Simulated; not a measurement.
# Si2Ni (Fm-3m): energy less the reference against strain, fitted and tested on a withheld row

System: Si2Ni (Fm-3m), 2 Si and 1 Ni in the cell. From the study “Si2Ni (Fm-3m) under uniaxial strain along [001]”.

Method: DFT PBEsol, scalar-relativistic, plane waves, PAW; PAW set soft_1. Settings shared by all rows: cutoff 420 eV. The runs are without spin polarisation, although Ni often carries a moment. The PAW files were made for PBE; the program adapts parts of them to the functional of the run, but their partial waves stay those of PBE, an approximation that was not tested in this session. Only the zone centre was solved, so an instability at another wavevector cannot show here.

Stress is positive in compression; energies are extrapolated to zero smearing, and E0 is that at rest; the edges not held and the atoms are relaxed in each cell; all runs use 16×16×16 k points and Methfessel-Paxton smearing of 0.2 eV.

The table, with one value held back:

```tsv
strain (%)	energy less the reference (meV/atom)
-4	5.370
-3	2.902
-2	1.238
-1	0.301
0	0.000
1	0.308
2	1.221
3	2.788
4	?
```

Fit the rows given and predict the energy less the reference at strain = 4 %.

**Law.** Counted from rest, the energy starts with the square of the strain, and a cubic term holds the first anharmonic part. In symbols, E = c2 x² + c3 x³, x in %, with energy less the reference in meV/atom.

**Fit.** Least squares on 7 rows gives c2 = 0.31804 and c3 = -0.0037328.

```tsv
strain (%)	computed	fit	computed − fit
-4	5.370	5.3275	0.0425
-3	2.902	2.9631	-0.0611
-2	1.238	1.3020	-0.0640
-1	0.301	0.3218	-0.0208
1	0.308	0.3143	-0.0063
2	1.221	1.2423	-0.0213
3	2.788	2.7616	0.0264
```

The cubic term is negative, so stretching costs less than compression of the same size.

**Prediction.** At strain = 4 % the law predicts 4.8497 meV/atom. The computed value is 5.110 meV/atom, 0.2603 above the prediction. The row lies beyond the fitted rows, so this is an extrapolation. The miss is 6.5 times the rms residual of the fit, 0.0401.

So the prediction fails: the law follows the fitted rows but not this one.

Measured cost of this study's runs, whether or not they are used above (PBEsol, Si2Ni, 3 atoms, cutoff 420 eV), all on 4 threads of Arm Neoverse V2, shared host:

| run | k-mesh | runs | wall time |
| --- | --- | --- | --- |
| cell relaxation | 14×14×14 | 1 | 4.2 s |
| cell relaxation | 16×16×16 | 9 | 5.1 to 14 s each |
| DFPT phonons | 16×16×16 | 9 | 16 to 43 s each |

[Logs are printed without paths, hosts, clocks, repeated set-up lines and the standing remarks that a program may print on its own settings, such as how far it seeks lower states.]

[Hosts, paths, dates, database ids (printed as entryN), source tags and the programs' standing remarks are cut or masked in the printed files.]
